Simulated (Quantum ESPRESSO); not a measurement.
# Strain and the band edges of BaO2, part 2 of 3

Wanted: volume and shear deformation potentials of BaO2, with elastic constants from the same runs. The cell was relaxed beforehand at this level; its volume lies 18.0 % under that of the starting entry.

Quantum ESPRESSO 7.5; DFT LDA, scalar-relativistic, plane waves, GBRV ultrasoft pseudopotentials.

So far. Step 2 (Ground state): At this level the gap is 1.66 eV on the k-mesh of the self-consistent run, which can miss the band edges. Step 3 (Curvature at the band edges): The refined gap is 1.656 eV, within a few meV of the value on the ground-state mesh. Spin–orbit coupling is left out, and with these heavy atoms it can move the edges and change the masses.

## 9. Strained cell: along x, +1 %

Contents of bands.in:

```
 &control
  verbosity = 'high'
    calculation='bands',
    prefix='x',
    outdir='./tmp',
    pseudo_dir='./pseudo',
 /
 &system
  nbnd = 17
    ibrav=0,
    nat=3,
    ntyp=2,
    ecutwfc=45.0,
    ecutrho=270.0,
    occupations='fixed',
 /
 &electrons
  diago_full_acc = .true.
  diago_thr_init = 1.0d-9
    conv_thr=1.0d-10,
    mixing_beta=0.7,
    electron_maxstep=100,
 /
 ATOMIC_SPECIES
 Ba    137.3270  Ba.upf
 O      15.9990  O.upf
CELL_PARAMETERS angstrom
     1.973817005   -3.408227219    0.000000000
     1.973817005    3.408227219    0.000000000
     0.000000000    0.000000000    3.460118279
ATOMIC_POSITIONS crystal
 Ba     0.000000000   0.000000000   0.000000000
 O      0.391315706   0.608684294   0.500000000
 O      0.608684294   0.391315706   0.500000000
K_POINTS crystal
 2
   0.000000000  0.000000000  0.000000000 1
   0.500000000  0.500000000  0.500000000 1
```

Command:

```bash
$ OMP_NUM_THREADS=1 mpirun -n 4 pw.x -nk 4 -in bands.in > bands.out
```

Output:

```text
[banner, memory and clock lines left out]
Program PWSCF v.7.5

     Atomic positions and unit cell read from directory:
     ./tmp/x.save/

     Message from routine setup:
     using ibrav=0 with symmetry is DISCOURAGED, use correct ibrav instead

     Message from routine divide_et_impera:
     suboptimal parallelization: some nodes have no k-points

     G-vector sticks info

     bravais-lattice index     =            0
     lattice parameter (alat)  =       7.4427  a.u.
     unit-cell volume          =     314.1615 (a.u.)^3
     number of atoms/cell      =            3
[...]
Davidson diagonalization with overlap

     Computing kpt #:     1  of     1 on this pool

     ethr =  1.00E-09,  avg # of iterations = 40.5

     End of band structure calculation

          k = 0.0000 0.0000 0.0000 (  1591 PWs)   bands (ev):

   -17.1136 -11.2051  -4.3643  -1.9411  -1.4837  -1.4764   2.9633   5.8747
     6.3704   7.6266   9.4297  11.2228  14.2573  14.3726  15.5648  16.0048
    17.7329

          k = 0.9977 0.0000 0.5691 (  1604 PWs)   bands (ev):

   -16.5646 -11.4244  -5.1638  -2.4821  -2.4763  -1.5798   3.9371   4.2876
     4.7697   8.7621   9.5860  12.0026  15.9724  16.0978  18.2153  18.3011
    18.3854

     XML data file, pseudopotentials, collected wavefunctions
```

The job ended after 1.4 s (4 MPI ranks of Arm Neoverse V1, shared host; peak memory 0.14 GiB).

From the highest filled level of the list; bands 1 to 11 are filled. Levels at the listed points:

```csv
k1,k2,k3,band 9 (eV),band 10 (eV),band 11 (eV),band 12 (eV),band 13 (eV),band 14 (eV)
0,0,0,-3.216,-1.959,-0.1563,1.637,4.671,4.787
0.5,0.5,0.5,-4.816,-0.8239,0,2.417,6.386,6.512
```

## 10. Ground state of the strained cell: along x, -1 %

The opposite sign, so that central differences cancel the even orders.

The cell differs from the one that the last finished run ended in (a 3.939 → 3.919 Å, b 3.939 → 3.919 Å, γ 119.8 → 120.8°).

Contents of relax.in:

```
 &control
    calculation='relax',
    prefix='x',
    outdir='./tmp',
    pseudo_dir='./pseudo',
    tprnfor=.true.,
    tstress=.true.,
    forc_conv_thr=1.5d-04,
    etot_conv_thr=1.0d-06,
    nstep=40,
 /
 &system
    ibrav=0,
    nat=3,
    ntyp=2,
    ecutwfc=45.0,
    ecutrho=270.0,
    occupations='fixed',
    nbnd=13,
 /
 &electrons
    conv_thr=1.0d-10,
    mixing_beta=0.7,
    electron_maxstep=100,
 /
 &ions
 /
ATOMIC_SPECIES
 Ba    137.3270  Ba.upf
 O      15.9990  O.upf
CELL_PARAMETERS angstrom
     1.934731519   -3.408227219    0.000000000
     1.934731519    3.408227219    0.000000000
     0.000000000    0.000000000    3.460118279
ATOMIC_POSITIONS crystal
 Ba     0.000000000   0.000000000   0.000000000
 O      0.391342786   0.608657214   0.500000000
 O      0.608657214   0.391342786   0.500000000
K_POINTS automatic
 6 6 6 0 0 0
```

Command:

```bash
$ OMP_NUM_THREADS=1 mpirun -n 4 pw.x -nk 4 -in relax.in > relax.out
```

Output:

```text
[banner, memory and clock lines left out]
Program PWSCF v.7.5

     Message from routine setup:
     using ibrav=0 with symmetry is DISCOURAGED, use correct ibrav instead

     G-vector sticks info

     bravais-lattice index     =            0
     lattice parameter (alat)  =       7.4060  a.u.
     unit-cell volume          =     307.9405 (a.u.)^3
     number of atoms/cell      =            3
     number of atomic types    =            2
     number of electrons       =        22.00
[...]
(criteria: energy <  1.0E-06 Ry, force <  1.5E-04 Ry/Bohr)

     End of BFGS Geometry Optimization

     Final energy             =    -135.0311021506 Ry

     File ./tmp/x.bfgs deleted, as requested
Begin final coordinates

ATOMIC_POSITIONS (crystal)
Ba               0.0000000000        0.0000000000        0.0000000000
O                0.3913223116        0.6086776884        0.5000000000
O                0.6086776884        0.3913223116        0.5000000000
End final coordinates

     XML data file, charge density, pseudopotentials, collected wavefunctions
[key lines of the parts left out:]
!    total energy              =    -135.03110215 Ry
convergence has been achieved in   5 iterations
```

Run time: 9.8 s. Hardware: 4 MPI ranks; peak memory 0.14 GiB.

Hardly anything moved in the relaxation; the energy changed by under 0.2 meV an atom.

## 11. Strained cell: along x, -1 %

bands.in: that of step 9 with these lines changed.

```diff
@@ -27,4 +27,4 @@
 CELL_PARAMETERS angstrom
-     1.973817005   -3.408227219    0.000000000
-     1.973817005    3.408227219    0.000000000
+     1.934731519   -3.408227219    0.000000000
+     1.934731519    3.408227219    0.000000000
      0.000000000    0.000000000    3.460118279
@@ -32,4 +32,4 @@
  Ba     0.000000000   0.000000000   0.000000000
- O      0.391315706   0.608684294   0.500000000
- O      0.608684294   0.391315706   0.500000000
+ O      0.391322312   0.608677688   0.500000000
+ O      0.608677688   0.391322312   0.500000000
 K_POINTS crystal
```

Command:

```bash
$ OMP_NUM_THREADS=1 mpirun -n 4 pw.x -nk 4 -in bands.in > bands.out
```

Output:

```text
[banner, memory and clock lines left out]
Program PWSCF v.7.5

     Atomic positions and unit cell read from directory:
     ./tmp/x.save/

     Message from routine setup:
     using ibrav=0 with symmetry is DISCOURAGED, use correct ibrav instead

     Message from routine divide_et_impera:
     suboptimal parallelization: some nodes have no k-points

     G-vector sticks info

     bravais-lattice index     =            0
     lattice parameter (alat)  =       7.4060  a.u.
     unit-cell volume          =     307.9405 (a.u.)^3
     number of atoms/cell      =            3
[...]
Davidson diagonalization with overlap

     Computing kpt #:     1  of     1 on this pool

     ethr =  1.00E-09,  avg # of iterations = 69.0

     End of band structure calculation

          k = 0.0000 0.0000 0.0000 (  1563 PWs)   bands (ev):

   -16.8090 -10.9798  -4.1652  -1.5968  -1.1990  -1.0856   3.1251   6.1403
     6.6501   7.8551   9.6029  11.4720  14.5193  14.6757  15.9529  16.4587
    18.1074

          k = 1.0128 0.0000 0.5663 (  1580 PWs)   bands (ev):

   -16.2180 -11.2723  -5.0051  -2.1983  -2.0542  -1.2029   4.1381   4.4892
     5.0290   8.9995   9.7973  12.3119  16.2545  16.3339  18.5316  18.6794
    18.7650

     XML data file, pseudopotentials, collected wavefunctions
```

Run time: 1.6 s. Hardware: 4 MPI ranks; peak memory 0.14 GiB; 5.9 s of CPU time.

From the highest filled level of the list; bands 1 to 11 are filled. Levels at the listed points:

```csv
k1,k2,k3,band 9 (eV),band 10 (eV),band 11 (eV),band 12 (eV),band 13 (eV),band 14 (eV)
0,0,0,-3.147,-1.942,-0.1945,1.675,4.722,4.878
0.5,0.5,0.5,-4.768,-0.7978,0,2.514,6.457,6.537
```

## 12. Ground state of the strained cell: along y, +1 %

A stretch along y gives the potentials and stresses for that axis.

The cell differs from the one that the last finished run ended in (a 3.919 → 3.958 Å, b 3.919 → 3.958 Å).

relax.in: that of step 10 with these lines changed.

```diff
@@ -31,4 +31,4 @@
 CELL_PARAMETERS angstrom
-     1.934731519   -3.408227219    0.000000000
-     1.934731519    3.408227219    0.000000000
+     1.954274262   -3.442309491    0.000000000
+     1.954274262    3.442309491    0.000000000
      0.000000000    0.000000000    3.460118279
```

Command:

```bash
$ OMP_NUM_THREADS=1 mpirun -n 4 pw.x -nk 4 -in relax.in > relax.out
```

Output:

```text
[banner, memory and clock lines left out]
Program PWSCF v.7.5

     Message from routine setup:
     using ibrav=0 with symmetry is DISCOURAGED, use correct ibrav instead

     G-vector sticks info

     bravais-lattice index     =            0
     lattice parameter (alat)  =       7.4802  a.u.
     unit-cell volume          =     314.1615 (a.u.)^3
     number of atoms/cell      =            3
     number of atomic types    =            2
     number of electrons       =        22.00
[...]
bfgs converged in   4 scf cycles and   3 bfgs steps
     (criteria: energy <  1.0E-06 Ry, force <  1.5E-04 Ry/Bohr)

     End of BFGS Geometry Optimization

     Final energy             =    -135.0313222675 Ry

     File ./tmp/x.bfgs deleted, as requested
Begin final coordinates

ATOMIC_POSITIONS (crystal)
[...]
O                0.3923131265        0.6076868735        0.5000000000
O                0.6076868735        0.3923131265        0.5000000000
End final coordinates

     XML data file, charge density, pseudopotentials, collected wavefunctions
[key lines of the parts left out:]
!    total energy              =    -135.03132227 Ry
convergence has been achieved in   5 iterations
```

The job ended after 18 s (4 MPI ranks; peak memory 0.14 GiB; 73 s of CPU time).

The relaxation ends 0.7 meV an atom lower, with a largest force of 9.1e-5 eV/Å.

## 13. Strained cell: along y, +1 %

bands.in: that of step 11 with these lines changed.

```diff
@@ -27,4 +27,4 @@
 CELL_PARAMETERS angstrom
-     1.934731519   -3.408227219    0.000000000
-     1.934731519    3.408227219    0.000000000
+     1.954274262   -3.442309491    0.000000000
+     1.954274262    3.442309491    0.000000000
      0.000000000    0.000000000    3.460118279
@@ -32,4 +32,4 @@
  Ba     0.000000000   0.000000000   0.000000000
- O      0.391322312   0.608677688   0.500000000
- O      0.608677688   0.391322312   0.500000000
+ O      0.392313126   0.607686874   0.500000000
+ O      0.607686874   0.392313126   0.500000000
 K_POINTS crystal
```

Command:

```bash
$ OMP_NUM_THREADS=1 mpirun -n 4 pw.x -nk 4 -in bands.in > bands.out
```

Output:

```text
[banner, memory and clock lines left out]
Program PWSCF v.7.5

     Atomic positions and unit cell read from directory:
     ./tmp/x.save/

     Message from routine setup:
     using ibrav=0 with symmetry is DISCOURAGED, use correct ibrav instead

     Message from routine divide_et_impera:
     suboptimal parallelization: some nodes have no k-points

     G-vector sticks info

     bravais-lattice index     =            0
     lattice parameter (alat)  =       7.4802  a.u.
     unit-cell volume          =     314.1615 (a.u.)^3
     number of atoms/cell      =            3
[...]
Davidson diagonalization with overlap

     Computing kpt #:     1  of     1 on this pool

     ethr =  1.00E-09,  avg # of iterations = 52.0

     End of band structure calculation

          k = 0.0000 0.0000 0.0000 (  1599 PWs)   bands (ev):

   -17.0958 -11.2154  -4.4335  -1.9211  -1.4738  -1.4357   2.9355   5.8758
     6.3576   7.6438   9.3658  11.2322  14.2476  14.2706  15.5848  16.1312
    17.7595

          k = 1.0127 0.0000 0.5720 (  1604 PWs)   bands (ev):

   -16.5413 -11.4809  -5.1920  -2.4452  -2.4082  -1.5223   3.9296   4.2681
     4.7492   8.7301   9.5097  11.9978  15.8826  16.0906  18.2230  18.3477
    18.3624

     XML data file, pseudopotentials, collected wavefunctions
```

Elapsed: 1.4 s, on 4 MPI ranks; peak memory 0.14 GiB; 5.5 s of CPU time.

From the highest filled level of the list; bands 1 to 11 are filled. Levels at the listed points:

```csv
k1,k2,k3,band 9 (eV),band 10 (eV),band 11 (eV),band 12 (eV),band 13 (eV),band 14 (eV)
0,0,0,-3.152,-1.866,-0.1439,1.722,4.738,4.761
0.5,0.5,0.5,-4.761,-0.7796,0,2.488,6.373,6.581
```

## 14. Ground state of the strained cell: along y, -1 %

The opposite sign, so that central differences cancel the even orders.

The cell differs from the one that the last finished run ended in (a 3.958 → 3.899 Å, b 3.958 → 3.899 Å, γ 120.8 → 119.8°).

relax.in: that of step 12 with these lines changed.

```diff
@@ -31,4 +31,4 @@
 CELL_PARAMETERS angstrom
-     1.954274262   -3.442309491    0.000000000
-     1.954274262    3.442309491    0.000000000
+     1.954274262   -3.374144947    0.000000000
+     1.954274262    3.374144947    0.000000000
      0.000000000    0.000000000    3.460118279
```

Command:

```bash
$ OMP_NUM_THREADS=1 mpirun -n 4 pw.x -nk 4 -in relax.in > relax.out
```

Output:

```text
[banner, memory and clock lines left out]
Program PWSCF v.7.5

     Message from routine setup:
     using ibrav=0 with symmetry is DISCOURAGED, use correct ibrav instead

     G-vector sticks info

     bravais-lattice index     =            0
     lattice parameter (alat)  =       7.3685  a.u.
     unit-cell volume          =     307.9405 (a.u.)^3
     number of atoms/cell      =            3
     number of atomic types    =            2
     number of electrons       =        22.00
[...]
bfgs converged in   3 scf cycles and   2 bfgs steps
     (criteria: energy <  1.0E-06 Ry, force <  1.5E-04 Ry/Bohr)

     End of BFGS Geometry Optimization

     Final energy             =    -135.0312463791 Ry

     File ./tmp/x.bfgs deleted, as requested
Begin final coordinates

ATOMIC_POSITIONS (crystal)
[...]
O                0.3903177640        0.6096822360        0.5000000000
O                0.6096822360        0.3903177640        0.5000000000
End final coordinates

     XML data file, charge density, pseudopotentials, collected wavefunctions
[key lines of the parts left out:]
!    total energy              =    -135.03124638 Ry
convergence has been achieved in   6 iterations
```

Elapsed: 14 s, on 4 MPI ranks; peak memory 0.14 GiB; 55 s of CPU time.

The relaxation ends 0.8 meV an atom lower, with a largest force of 3.7e-4 eV/Å.

## 15. Strained cell: along y, -1 %

bands.in: that of step 13 with these lines changed.

```diff
@@ -27,4 +27,4 @@
 CELL_PARAMETERS angstrom
-     1.954274262   -3.442309491    0.000000000
-     1.954274262    3.442309491    0.000000000
+     1.954274262   -3.374144947    0.000000000
+     1.954274262    3.374144947    0.000000000
      0.000000000    0.000000000    3.460118279
@@ -32,4 +32,4 @@
  Ba     0.000000000   0.000000000   0.000000000
- O      0.392313126   0.607686874   0.500000000
- O      0.607686874   0.392313126   0.500000000
+ O      0.390317764   0.609682236   0.500000000
+ O      0.609682236   0.390317764   0.500000000
 K_POINTS crystal
```

Command:

```bash
$ OMP_NUM_THREADS=1 mpirun -n 4 pw.x -nk 4 -in bands.in > bands.out
```

Output:

```text
[banner, memory and clock lines left out]
Program PWSCF v.7.5

     Atomic positions and unit cell read from directory:
     ./tmp/x.save/

     Message from routine setup:
     using ibrav=0 with symmetry is DISCOURAGED, use correct ibrav instead

     Message from routine divide_et_impera:
     suboptimal parallelization: some nodes have no k-points

     G-vector sticks info

     bravais-lattice index     =            0
     lattice parameter (alat)  =       7.3685  a.u.
     unit-cell volume          =     307.9405 (a.u.)^3
     number of atoms/cell      =            3
[...]
Davidson diagonalization with overlap

     Computing kpt #:     1  of     1 on this pool

     ethr =  1.00E-09,  avg # of iterations = 56.0

     End of band structure calculation

          k = 0.0000 0.0000 0.0000 (  1567 PWs)   bands (ev):

   -16.8249 -10.9727  -4.0938  -1.6169  -1.2061  -1.1256   3.1540   6.1354
     6.6627   7.8359   9.6686  11.4631  14.5303  14.7906  15.9248  16.3281
    18.0797

          k = 0.9976 0.0000 0.5635 (  1584 PWs)   bands (ev):

   -16.2393 -11.2158  -4.9765  -2.2294  -2.1301  -1.2626   4.1423   4.5058
     5.0489   9.0324   9.8762  12.3210  16.3444  16.3473  18.5276  18.6175
    18.8066

     XML data file, pseudopotentials, collected wavefunctions
```

Elapsed: 1.5 s, on 4 MPI ranks; peak memory 0.14 GiB.

From the highest filled level of the list; bands 1 to 11 are filled. Levels at the listed points:

```csv
k1,k2,k3,band 9 (eV),band 10 (eV),band 11 (eV),band 12 (eV),band 13 (eV),band 14 (eV)
0,0,0,-3.213,-2.04,-0.2076,1.587,4.654,4.914
0.5,0.5,0.5,-4.827,-0.8438,0,2.445,6.468,6.471
```

## 16. Ground state of the strained cell: along z, +1 %

A stretch along z gives the potentials and stresses for that axis.

The cell differs from the one that the last finished run ended in (a 3.899 → 3.929 Å, b 3.899 → 3.929 Å, c 3.460 → 3.495 Å, γ 119.8 → 120.3°).

relax.in: that of step 14 with these lines changed.

```diff
@@ -31,5 +31,5 @@
 CELL_PARAMETERS angstrom
-     1.954274262   -3.374144947    0.000000000
-     1.954274262    3.374144947    0.000000000
-     0.000000000    0.000000000    3.460118279
+     1.954274262   -3.408227219    0.000000000
+     1.954274262    3.408227219    0.000000000
+     0.000000000    0.000000000    3.494719462
 ATOMIC_POSITIONS crystal
```

Command:

```bash
$ OMP_NUM_THREADS=1 mpirun -n 4 pw.x -nk 4 -in relax.in > relax.out
```

Output:

```text
[banner, memory and clock lines left out]
Program PWSCF v.7.5

     Message from routine setup:
     using ibrav=0 with symmetry is DISCOURAGED, use correct ibrav instead

     G-vector sticks info

     bravais-lattice index     =            0
     lattice parameter (alat)  =       7.4243  a.u.
     unit-cell volume          =     314.1615 (a.u.)^3
     number of atoms/cell      =            3
     number of atomic types    =            2
     number of electrons       =        22.00
[...]
(criteria: energy <  1.0E-06 Ry, force <  1.5E-04 Ry/Bohr)

     End of BFGS Geometry Optimization

     Final energy             =    -135.0311992762 Ry

     File ./tmp/x.bfgs deleted, as requested
Begin final coordinates

ATOMIC_POSITIONS (crystal)
Ba               0.0000000000        0.0000000000        0.0000000000
O                0.3913118229        0.6086881771        0.5000000000
O                0.6086881771        0.3913118229        0.5000000000
End final coordinates

     XML data file, charge density, pseudopotentials, collected wavefunctions
[key lines of the parts left out:]
!    total energy              =    -135.03119928 Ry
convergence has been achieved in   5 iterations
```

Wall time 10 s (4 MPI ranks); peak memory 0.14 GiB.

## 17. Strained cell: along z, +1 %

bands.in: that of step 15 with these lines changed.

```diff
@@ -27,9 +27,9 @@
 CELL_PARAMETERS angstrom
-     1.954274262   -3.374144947    0.000000000
-     1.954274262    3.374144947    0.000000000
-     0.000000000    0.000000000    3.460118279
+     1.954274262   -3.408227219    0.000000000
+     1.954274262    3.408227219    0.000000000
+     0.000000000    0.000000000    3.494719462
 ATOMIC_POSITIONS crystal
  Ba     0.000000000   0.000000000   0.000000000
- O      0.390317764   0.609682236   0.500000000
- O      0.609682236   0.390317764   0.500000000
+ O      0.391311823   0.608688177   0.500000000
+ O      0.608688177   0.391311823   0.500000000
 K_POINTS crystal
```

Command:

```bash
$ OMP_NUM_THREADS=1 mpirun -n 4 pw.x -nk 4 -in bands.in > bands.out
```

Output:

```text
[banner, memory and clock lines left out]
Program PWSCF v.7.5

     Atomic positions and unit cell read from directory:
     ./tmp/x.save/

     Message from routine setup:
     using ibrav=0 with symmetry is DISCOURAGED, use correct ibrav instead

     Message from routine divide_et_impera:
     suboptimal parallelization: some nodes have no k-points

     G-vector sticks info

     bravais-lattice index     =            0
     lattice parameter (alat)  =       7.4243  a.u.
     unit-cell volume          =     314.1615 (a.u.)^3
     number of atoms/cell      =            3
[...]
Davidson diagonalization with overlap

     Computing kpt #:     1  of     1 on this pool

     ethr =  1.00E-09,  avg # of iterations = 30.0

     End of band structure calculation

          k = 0.0000 0.0000 0.0000 (  1593 PWs)   bands (ev):

   -17.0940 -11.2034  -4.3517  -1.8908  -1.5382  -1.4369   2.9615   5.8658
     6.3638   7.6785   9.3975  11.2238  14.2809  14.3315  15.5199  16.0100
    17.6905

          k = 1.0052 0.0000 0.5621 (  1616 PWs)   bands (ev):

   -16.5623 -11.4330  -5.1782  -2.5024  -2.3590  -1.5615   3.9758   4.3050
     4.8011   8.7690   9.6103  12.0556  15.9138  15.9924  18.1754  18.3155
    18.3990

     XML data file, pseudopotentials, collected wavefunctions
```

Elapsed: 1.3 s, on 4 MPI ranks; peak memory 0.14 GiB; 5.1 s of CPU time.

From the highest filled level of the list; bands 1 to 11 are filled. Levels at the listed points:

```csv
k1,k2,k3,band 9 (eV),band 10 (eV),band 11 (eV),band 12 (eV),band 13 (eV),band 14 (eV)
0,0,0,-3.247,-1.932,-0.2127,1.613,4.671,4.721
0.5,0.5,0.5,-4.809,-0.8413,0,2.445,6.303,6.382
```

(Continued in part 3 of 3.)

[Launcher and loader lines and one remark on files are left out of these logs.]

[Logs are printed without paths, hosts, clocks, repeated set-up lines and the standing remarks that a program may print on its own settings, such as how far it seeks lower states.]

[Hosts, paths, dates, database ids (printed as entryN), source tags and the programs' standing remarks are cut or masked in the printed files.]
